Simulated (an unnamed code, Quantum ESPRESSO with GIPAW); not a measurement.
# Solid-state NMR of Be(OH)2 (Behoite) by GIPAW

The task is to compute NMR shifts of Be(OH)2 (Behoite) site by site and to simulate its spectra.

Method: DFT, PBEsol, plane-wave PAW (pslibrary 1.0.0 recipes), scalar-relativistic, GIPAW; a patched development version of the program, in Quantum ESPRESSO with GIPAW 8.0dev (patched build).

**1. The starting structure**

Symmetry: P2_12_12_1, No. 19, orthorhombic system. Conventional cell: a = 4.534 Å, b = 4.625 Å, c = 7.038 Å, α = 90.00°, β = 90.00°, γ = 90.00°. O has 1 H at 1.00 Å and 2 Be at 1.63 to 1.66 Å nearest. Nearest to O lie 1 H at 1.00 Å and 2 Be at 1.65 Å. Nearest to Be lie 4 O at 1.63 to 1.66 Å. H has 1 O at 1.00 Å nearest. Nearest to H lie 1 O at 1.00 Å. Farther neighbours and most contacts between anions are not listed.

The cell is an entry of the Crystallography Open Database; it need not be the form that is stable at ambient conditions.

This structure had its atoms relaxed beforehand (DFT, PBEsol, plane-wave PAW (pslibrary 1.0.0 recipes), Quantum ESPRESSO with GIPAW), starting from the database entry, since shieldings follow bond lengths closely.

**2. Ground state**

First the ground state. The response equations take the occupied wavefunctions as exact, so conv_thr is set much tighter than for an energy. No empty states are asked for: the response is solved without them. The mesh has a spacing of 0.47 Å⁻¹ at most. The PAW files were made with ld1.x from the pslibrary 1.0.0 recipes, with GIPAW reconstruction switched on.

Contents of scf.in:

```
&control
  calculation = 'scf'
  prefix = 'x'
  outdir = './tmp/'
  pseudo_dir = './'
/
&system
  ibrav = 0
  nat = 20
  ntyp = 3
  ecutwfc = 55
  ecutrho = 330
  nbnd = 32
/
&electrons
  conv_thr = 1.0d-10
  mixing_beta = 0.7
  electron_maxstep = 100
/
ATOMIC_SPECIES
  O 15.999 O.pbesol-n-kjpaw_psl.1.0.0-gipaw.UPF
  Be 9.012 Be.pbesol-n-kjpaw_psl.1.0.0-gipaw.UPF
  H 1.008 H.pbesol-kjpaw_psl.1.0.0-gipaw.UPF
CELL_PARAMETERS angstrom
  4.53360000 0.00000000 0.00000000
  0.00000000 4.62550000 0.00000000
  0.00000000 0.00000000 7.03840000
ATOMIC_POSITIONS crystal
  O 0.84549213 0.88842029 0.77357113
  O 0.65450787 0.11157971 0.27357113
  O 0.34549213 0.61157971 0.22642887
  O 0.15450787 0.38842029 0.72642887
  O 0.83454267 0.61693819 0.44053049
  O 0.66545733 0.38306181 0.94053049
  O 0.33454267 0.88306181 0.55946951
  O 0.16545733 0.11693819 0.05946951
  Be 0.95360391 0.18839013 0.87395174
  Be 0.54639609 0.81160987 0.37395174
  Be 0.45360391 0.31160987 0.12604826
  Be 0.04639609 0.68839013 0.62604826
  H 0.64762371 0.90396786 0.71159735
  H 0.85237629 0.09603214 0.21159735
  H 0.14762371 0.59603214 0.28840265
  H 0.35237629 0.40396786 0.78840265
  H 0.72178236 0.58793565 0.91479135
  H 0.77821764 0.41206435 0.41479135
  H 0.22178236 0.91206435 0.08520865
  H 0.27821764 0.08793565 0.58520865
K_POINTS automatic
  3 3 2 1 1 1
```

Command:

```console
mpirun -np 4 pw.x -nk 4 -in scf.in > scf.out
```

The log of the run:

```text
using ibrav=0 with symmetry is DISCOURAGED, use correct ibrav instead

     bravais-lattice index     =            0
     lattice parameter (alat)  =       8.5673  a.u.
     unit-cell volume          =     996.0300 (a.u.)^3
     number of atoms/cell      =           20
     number of atomic types    =            3
     number of electrons       =        64.00
     number of Kohn-Sham states=           32
     kinetic-energy cutoff     =      55.0000  Ry
     charge density cutoff     =     330.0000  Ry
     scf convergence threshold =      1.0E-10
     mixing beta               =       0.7000
     number of iterations used =            8  plain     mixing
     Exchange-correlation= SLA-PW-PSX-PSC
                           (   1   4  10   8   0   0   0)
[...]
O                 6.00    15.99900     O ( 1.00)
     Be                2.00     9.01200     Be( 1.00)
     H                 1.00     1.00800     H ( 1.00)

      4 Sym. Ops. (no inversion) found ( 3 have fractional translation)
[...]
number of k points=     4
[...]
Dense  grid:   100883 G-vectors     FFT dimensions: (  50,  54,  80)

     Smooth grid:    54947 G-vectors     FFT dimensions: (  48,  48,  64)

     Check: negative core charge=   -0.000004

     Initial potential from superposition of free atoms

     starting charge      63.9993, renormalised to      64.0000
     Starting wfcs are   56 randomized atomic wfcs

     Self-consistent Calculation

     iteration #  1     ecut=    55.00 Ry     beta= 0.70
     Davidson diagonalization with overlap
     ethr =  1.00E-02,  avg # of iterations =  2.0

     total energy              =    -365.08959931 Ry
     estimated scf accuracy    <       2.49019638 Ry

     iteration #  2     ecut=    55.00 Ry     beta= 0.70
     Davidson diagonalization with overlap
     ethr =  3.89E-03,  avg # of iterations =  4.5

     total energy              =    -366.23968192 Ry
     estimated scf accuracy    <       0.30113542 Ry

     iteration #  3     ecut=    55.00 Ry     beta= 0.70
     Davidson diagonalization with overlap
     ethr =  4.71E-04,  avg # of iterations =  6.0

     total energy              =    -366.38804700 Ry
     estimated scf accuracy    <       0.33592821 Ry

[...]
total energy              =    -366.46321766 Ry
[...]
iteration # 33     ecut=    55.00 Ry     beta= 0.70
     Davidson diagonalization with overlap
     ethr =  2.23E-13,  avg # of iterations =  6.2

     total energy              =    -366.46321766 Ry
     estimated scf accuracy    <          1.5E-10 Ry

     iteration # 34     ecut=    55.00 Ry     beta= 0.70
     Davidson diagonalization with overlap
     ethr =  2.23E-13,  avg # of iterations =  6.2

     End of self-consistent calculation
     [one-electron energies left out]

!    total energy              =    -366.46321766 Ry
     total all-electron energy =     -1328.302644 Ry
     estimated scf accuracy    <          6.1E-11 Ry

     The total energy is the sum of the following terms:
     one-electron contribution =    -126.19043186 Ry
     hartree contribution      =      96.13781568 Ry
     xc contribution           =     -71.60644091 Ry
     ewald contribution        =    -175.35291358 Ry
     one-center paw contrib.   =     -89.45124699 Ry

     convergence has been achieved in  34 iterations
[...]
JOB DONE.
```

Wall time 37 s (4 MPI ranks of Arm Neoverse V1, shared host); peak memory 0.52 GiB; 2.5 min of CPU time.

It converged in 34 cycles to an estimated accuracy of 6e-11 Ry, on 4 irreducible k-points.

**3. Magnetic response**

The job finds the current that a weak uniform field induces (applied as a long wave, q_gipaw) and the field that this current makes at each nucleus. On atoms with p or d valence electrons much of the paramagnetic part arises close to the nucleus, where the PAW partial waves rebuild the true states. pawproj makes the reconstruction use the PAW data sets' own projectors.

Contents of nmr.in:

```
&inputgipaw
  job = 'nmr'
  prefix = 'x'
  tmp_dir = './tmp/'
  restart_mode = 'from_scratch'
  verbosity = 'low'
  q_gipaw = 0.01
  spline_ps = .true.
  conv_threshold = 1.0d-11
  use_nmr_macroscopic_shape = .false.
  pawproj(1) = .true.
  pawproj(2) = .true.
  pawproj(3) = .true.
/
```

Command:

```console
mpirun -np 4 gipaw.x -in nmr.in > nmr.out
```

The log of the run:

```text
[banner, memory and clock lines left out]
[a note of our patched build left out]

     Parallelizing q-star over 1 images

     IMPORTANT: XC functional enforced from input :
     Exchange-correlation= PBESOL
                           (   1   4  10   8   0   0   0)
     Any further DFT definition will be discarded
     Please, verify this is what you really want

     Check: negative core charge=   -0.000004
[...]
projs nearly linearly dependent: l=0  n1,n2= 1, 2  s=  0.99970544
[...]
alpha_pv=     36.5361 eV

     spline_ps is .false., expect some extrapolation errors

     q-space interpolation up to    66.00 Rydberg

     GIPAW job: nmr
     NMR macroscopic correction: no
[...]
Computing the magnetic susceptibility     isolve=0    ethr=  0.1000E-10
     Starting from scratch
     k-point #    1 of     4      pool #  1    cpu time:       0.7
[...]
End of magnetic susceptibility calculation

     f-sum rule (1st term):
           -59.9331          0.0000          0.0000
             0.0000        -59.9365          0.0000
             0.0000          0.0000        -59.8555

     f-sum rule (2nd term):
            -1.2947          0.0000          0.0000
             0.0000         -1.2906          0.0000
             0.0000          0.0000         -1.3754

     f-sum rule (should be   -61.2331):
           -61.2278          0.0000          0.0000
             0.0000        -61.2271          0.0000
             0.0000          0.0000        -61.2309

[... susceptibilities left out ...]
     Contributions to the NMR chemical shifts: -------------------------------

     Macroscopic shape contribution in ppm:                    0.00
             0.0000          0.0000          0.0000
             0.0000          0.0000          0.0000
             0.0000          0.0000          0.0000

     Core contribution in ppm:

     Atom  1  O   pos: (  0.845492  0.906429  1.200967)  core sigma:         270.50
     Atom  2  O   pos: (  0.654508  0.113842  0.424718)  core sigma:         270.50
     Atom  3  O   pos: (  0.345492  0.623977  0.351530)  core sigma:         270.50
     Atom  4  O   pos: (  0.154508  0.396294  1.127779)  core sigma:         270.50
     Atom  5  O   pos: (  0.834543  0.629444  0.683922)  core sigma:         270.50
     Atom  6  O   pos: (  0.665457  0.390827  1.460171)  core sigma:         270.50
     Atom  7  O   pos: (  0.334543  0.900962  0.868575)  core sigma:         270.50
     Atom  8  O   pos: (  0.165457  0.119309  0.092326)  core sigma:         270.50
     Atom  9  Be  pos: (  0.953604  0.192209  1.356807)  core sigma:         129.56
     Atom 10  Be  pos: (  0.546396  0.828062  0.580559)  core sigma:         129.56
     Atom 11  Be  pos: (  0.453604  0.317926  0.195690)  core sigma:         129.56
     Atom 12  Be  pos: (  0.046396  0.702344  0.971938)  core sigma:         129.56
     Atom 13  H   pos: (  0.647624  0.922292  1.104753)  core sigma:           0.00
     Atom 14  H   pos: (  0.852376  0.097979  0.328504)  core sigma:           0.00
     Atom 15  H   pos: (  0.147624  0.608114  0.447744)  core sigma:           0.00
     Atom 16  H   pos: (  0.352376  0.412157  1.223993)  core sigma:           0.00
     Atom 17  H   pos: (  0.721782  0.599854  1.420211)  core sigma:           0.00
     Atom 18  H   pos: (  0.778218  0.420417  0.643962)  core sigma:           0.00
     Atom 19  H   pos: (  0.221782  0.930553  0.132286)  core sigma:           0.00
     Atom 20  H   pos: (  0.278218  0.089718  0.908535)  core sigma:           0.00

     Bare contribution in ppm:

     Atom  1  O   pos: (  0.845492  0.906429  1.200967)  bare sigma:          64.03
[...]
Atom  2  O   pos: (  0.654508  0.113842  0.424718)  bare sigma:          64.03
[...]
Atom  3  O   pos: (  0.345492  0.623977  0.351530)  bare sigma:          64.03
[...]
Atom  4  O   pos: (  0.154508  0.396294  1.127779)  bare sigma:          64.03
[...]
Atom  5  O   pos: (  0.834543  0.629444  0.683922)  bare sigma:          63.95
[...]
Atom  6  O   pos: (  0.665457  0.390827  1.460171)  bare sigma:          63.95
[...]
Atom  7  O   pos: (  0.334543  0.900962  0.868575)  bare sigma:          63.95
[...]
Atom  8  O   pos: (  0.165457  0.119309  0.092326)  bare sigma:          63.95
[...]
Atom  9  Be  pos: (  0.953604  0.192209  1.356807)  bare sigma:         -24.15
[...]
Atom 10  Be  pos: (  0.546396  0.828062  0.580559)  bare sigma:         -24.15
[...]
Atom 11  Be  pos: (  0.453604  0.317926  0.195690)  bare sigma:         -24.15
[...]
Atom 12  Be  pos: (  0.046396  0.702344  0.971938)  bare sigma:         -24.15
[...]
Atom 13  H   pos: (  0.647624  0.922292  1.104753)  bare sigma:          14.11
[...]
Atom 14  H   pos: (  0.852376  0.097979  0.328504)  bare sigma:          14.11
[...]
Atom 15  H   pos: (  0.147624  0.608114  0.447744)  bare sigma:          14.11
[...]
Atom 15  H   pos: (  0.147624  0.608114  0.447744)  para_oo sigma:           0.00
[...]
Atom 16  H   pos: (  0.352376  0.412157  1.223993)  para_oo sigma:           0.00
[...]
Atom 17  H   pos: (  0.721782  0.599854  1.420211)  para_oo sigma:           0.00
[...]
Atom 18  H   pos: (  0.778218  0.420417  0.643962)  para_oo sigma:           0.00
[...]
Atom 19  H   pos: (  0.221782  0.930553  0.132286)  para_oo sigma:           0.00
[...]
Atom 20  H   pos: (  0.278218  0.089718  0.908535)  para_oo sigma:           0.00
[...]
Paramagnetic US L_R Q_R contribution in ppm:

     Atom  1  O   pos: (  0.845492  0.906429  1.200967)  para_lq sigma:        -202.13
[...]
Atom  2  O   pos: (  0.654508  0.113842  0.424718)  para_lq sigma:        -202.13
[...]
Atom  3  O   pos: (  0.345492  0.623977  0.351530)  para_lq sigma:        -202.13
[...]
Atom  4  O   pos: (  0.154508  0.396294  1.127779)  para_lq sigma:        -202.13
[...]
Atom  5  O   pos: (  0.834543  0.629444  0.683922)  para_lq sigma:        -202.37
[...]
Atom  6  O   pos: (  0.665457  0.390827  1.460171)  para_lq sigma:        -202.37
[...]
Atom  7  O   pos: (  0.334543  0.900962  0.868575)  para_lq sigma:        -202.37
[...]
Atom  8  O   pos: (  0.165457  0.119309  0.092326)  para_lq sigma:        -202.37
[...]
Atom  9  Be  pos: (  0.953604  0.192209  1.356807)  para_lq sigma:          -3.07
[...]
Atom 10  Be  pos: (  0.546396  0.828062  0.580559)  para_lq sigma:          -3.07
[...]
Atom 11  Be  pos: (  0.453604  0.317926  0.195690)  para_lq sigma:          -3.07
[...]
Atom 12  Be  pos: (  0.046396  0.702344  0.971938)  para_lq sigma:          -3.07
[...]
Atom 13  H   pos: (  0.647624  0.922292  1.104753)  para_lq sigma:           0.00
[...]
Atom 14  H   pos: (  0.852376  0.097979  0.328504)  para_lq sigma:           0.00
[...]
Atom 15  H   pos: (  0.147624  0.608114  0.447744)  para_lq sigma:           0.00
[...]
Atom 16  H   pos: (  0.352376  0.412157  1.223993)  para_lq sigma:           0.00
[...]
Atom 17  H   pos: (  0.721782  0.599854  1.420211)  para_lq sigma:           0.00
[...]
Atom 18  H   pos: (  0.778218  0.420417  0.643962)  para_lq sigma:           0.00
[...]
Atom 19  H   pos: (  0.221782  0.930553  0.132286)  para_lq sigma:           0.00
[...]
Atom 20  H   pos: (  0.278218  0.089718  0.908535)  para_lq sigma:           0.00
[...]
Total NMR chemical shifts in ppm: ---------------------------------------
     (adopting the Simpson convention for anisotropy and asymmetry)-----------

     Atom  1  O   pos: (  0.845492  0.906429  1.200967)  Total sigma:         229.51
           229.3723          6.9840         14.5739
             6.8895        230.7400         -3.3652
            15.4981         -8.9400        228.4150

     O       1    anisotropy:    -29.61    eta:    0.4667
[...]
Atom  2  O   pos: (  0.654508  0.113842  0.424718)  Total sigma:         229.51
[... its tensor is left out ...]
     Atom  3  O   pos: (  0.345492  0.623977  0.351530)  Total sigma:         229.51
[... its tensor is left out ...]
     Atom  4  O   pos: (  0.154508  0.396294  1.127779)  Total sigma:         229.51
[... its tensor is left out ...]
     Atom  5  O   pos: (  0.834543  0.629444  0.683922)  Total sigma:         229.29
           227.2383          9.6710         -2.7846
            10.9100        234.1237          5.8646
            -6.1440          3.6553        226.5131

     O       5    anisotropy:    -20.04    eta:    0.8501
[...]
Atom  6  O   pos: (  0.665457  0.390827  1.460171)  Total sigma:         229.29
[... its tensor is left out ...]
     Atom  7  O   pos: (  0.334543  0.900962  0.868575)  Total sigma:         229.29
[... its tensor is left out ...]
     Atom  8  O   pos: (  0.165457  0.119309  0.092326)  Total sigma:         229.29
[... its tensor is left out ...]
     Atom  9  Be  pos: (  0.953604  0.192209  1.356807)  Total sigma:          93.29
            92.9865         -0.3117         -0.0685
             0.7421         93.3904          0.9354
            -0.9391          1.8248         93.4812

     Be      9    anisotropy:      2.33    eta:    0.8697
[...]
Atom 10  Be  pos: (  0.546396  0.828062  0.580559)  Total sigma:          93.29
[... its tensor is left out ...]
     Atom 11  Be  pos: (  0.453604  0.317926  0.195690)  Total sigma:          93.29
[... its tensor is left out ...]
     Atom 12  Be  pos: (  0.046396  0.702344  0.971938)  Total sigma:          93.29
[... its tensor is left out ...]
     Atom 13  H   pos: (  0.647624  0.922292  1.104753)  Total sigma:          15.05
            26.6423         -1.5857         12.1185
            -1.2640          5.7086          1.3158
            11.8820          1.0299         12.7942

     H      13    anisotropy:     27.81    eta:    0.1866
[...]
Atom 14  H   pos: (  0.852376  0.097979  0.328504)  Total sigma:          15.05
[... its tensor is left out ...]
     Atom 15  H   pos: (  0.147624  0.608114  0.447744)  Total sigma:          15.05
[... its tensor is left out ...]
     Atom 16  H   pos: (  0.352376  0.412157  1.223993)  Total sigma:          15.05
[... its tensor is left out ...]
     Atom 17  H   pos: (  0.721782  0.599854  1.420211)  Total sigma:          15.27
             8.4137          6.4887         -4.0913
             6.3069         28.2975         -7.8780
            -3.6721         -7.3510          9.0994

     H      17    anisotropy:     26.78    eta:    0.1679
[...]
Atom 18  H   pos: (  0.778218  0.420417  0.643962)  Total sigma:          15.27
[... its tensor is left out ...]
     Atom 19  H   pos: (  0.221782  0.930553  0.132286)  Total sigma:          15.27
[... its tensor is left out ...]
     Atom 20  H   pos: (  0.278218  0.089718  0.908535)  Total sigma:          15.27
[... its tensor is left out ...]
```

The job ended after 2.9 min (4 MPI ranks; peak memory 0.45 GiB).

The f-sum rule is met to 0.0060 of 61.2 (0.010 %). Converged shieldings require that this miss be small, but a small miss does not prove them.

From the symmetric part of each tensor, with principal values σ11 ≤ σ22 ≤ σ33: σ_iso is their mean, the span is σ33 − σ11 and the skew 3(σ_iso − σ22)/span. (gipaw.x prints an anisotropy in another convention.)

| site | atom no. | atoms in cell | σ_iso (ppm) | span (ppm) | skew |
| --- | --- | --- | --- | --- | --- |
| O(1) | 1 | 4 | 229.5 | 34.2 | -0.46 |
| O(2) | 5 | 4 | 229.3 | 25.7 | -0.12 |
| Be | 9 | 4 | 93.29 | 3.01 | 0.10 |
| H(1) | 13 | 4 | 15.05 | 29.54 | 0.77 |
| H(2) | 17 | 4 | 15.27 | 28.28 | 0.79 |

The macroscopic shape term is switched off. For a spherical sample the valence susceptibility of this run would add about 8 ppm to every site, a rough estimate, since the susceptibility converges slowly and lacks part of the PAW terms. Differences within the crystal don't depend on it, but shieldings of different compounds can't be compared to better than a few ppm without it.

In this run the largest span is that of O(1) (site symmetry 1), with principal values 209.8, 234.8 and 244.0 ppm.

How the isotropic values are made up (ppm). The core part is that of the free atom's core; bare is the current of the smooth valence states; the last two are what the PAW spheres add to the diamagnetic and the paramagnetic current:

| site | core | bare | reconstruction, dia | reconstruction, para |
| --- | --- | --- | --- | --- |
| O(1) | 270.5 | 64.0 | 18.2 | -123.3 |
| O(2) | 270.5 | 64.0 | 18.2 | -123.4 |
| Be | 129.6 | -24.1 | 0.9 | -13.0 |
| H(1) | 0.0 | 14.1 | 0.9 | 0.0 |
| H(2) | 0.0 | 14.3 | 0.9 | 0.0 |

(Continued in part 2 of 2.)

[Banner, clock, file and message-heading lines were taken out of the pw.x and gipaw.x logs.]

[Logs are printed without paths, hosts, clocks, repeated set-up lines and the standing remarks that a program may print on its own settings, such as how far it seeks lower states.]

[Hosts, paths, dates, database ids (printed as entryN), source tags and the programs' standing remarks are cut or masked in the printed files.]

[Where no reference line passes its bar on scatter, no shift is given, so a measured shift of this compound may stand uncompared.]
